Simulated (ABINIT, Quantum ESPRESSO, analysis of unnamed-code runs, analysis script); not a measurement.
Records of electronic-structure calculations.

### MgH2 (P4_2/mnm):H_i, transition levels from a 72-atom cell (Quantum ESPRESSO)

The cell holds 73 atoms: 24 Mg and 49 H. Cell: a = 8.950 Å, b = 8.950 Å, c = 9.023 Å, α = 90.0°, β = 90.0°, γ = 90.0°. It derives from MgH2 (space group P4_2/mnm). Nearest the centre at fractional (0.250, 0.000, 0.750): H73 at 0.13 Å, H17 at 1.95 Å, H36 at 1.96 Å, H33 at 1.99 Å, H16 at 2.01 Å, Mg31 at 2.34 Å, Mg50 at 2.34 Å, Mg13 at 2.34 Å.

```
method                                                                                                      : Quantum ESPRESSO plane-wave DFT, PBEsol, GBRV 1.5 PBEsol potentials; relaxation of all atoms of a defect supercell (and 2 further levels or steps)
program                                                                                                     : Quantum ESPRESSO 7.5 and analysis script
settings of one run                                                                                         : k points one point (1/4, 1/4, 1/4), cutoff 544.228 eV, 149 bands, potential files H: h_pbesol_v1.4.uspp.F.UPF, Mg: mg_pbesol_v1.4.uspp.F.UPF, valence H: 1.0, Mg: 10.0 e, potential kinds H: us, Mg: us, pp set GBRV 1.5 PBEsol, ecut scale 0.9, cell from relaxed with Quantum ESPRESSO at this level in an earlier run
cost                                                                                                        : 3 runs, 36 min in all on 8 MPI ranks of Arm Neoverse V2, shared host (the runs of this entry)
notes                                                                                                       : The program’s warnings: the system is metallic, specify occupations. What this leaves open: one k-point off the zone centre stands for the whole zone; periodic copies of the defect are only 9.0 Å apart; PBEsol makes the gap too small and tends to spread out bound carriers.
gap of the host                                                                                             : 3.52 eV
level (plus 1/minus 1)                                                                                      : 2.48 eV above the valence top
formation energy at charge plus 1, Fermi level at the valence top, the exchanged atoms from their elements  : -1.16 eV
formation energy at charge 0, Fermi level at the valence top, the exchanged atoms from their elements       : 2.18 eV
formation energy at charge minus 1, Fermi level at the valence top, the exchanged atoms from their elements : 3.81 eV
```

With Quantum ESPRESSO, H_i has (+1/−1) at 2.48 eV above the valence top, in a gap of 3.52 eV (charges −1 to +1 were run). The largest correction, 0.186 eV at charge +1, is 0.210 eV from the point charge and -0.023 eV from the shift.

[Logs are printed without paths, hosts, clocks, repeated set-up lines and the standing remarks that a program may print on its own settings, such as how far it seeks lower states.]

[Hosts, paths, dates, database ids (printed as entryN), source tags and the programs' standing remarks are cut or masked in the printed files.]
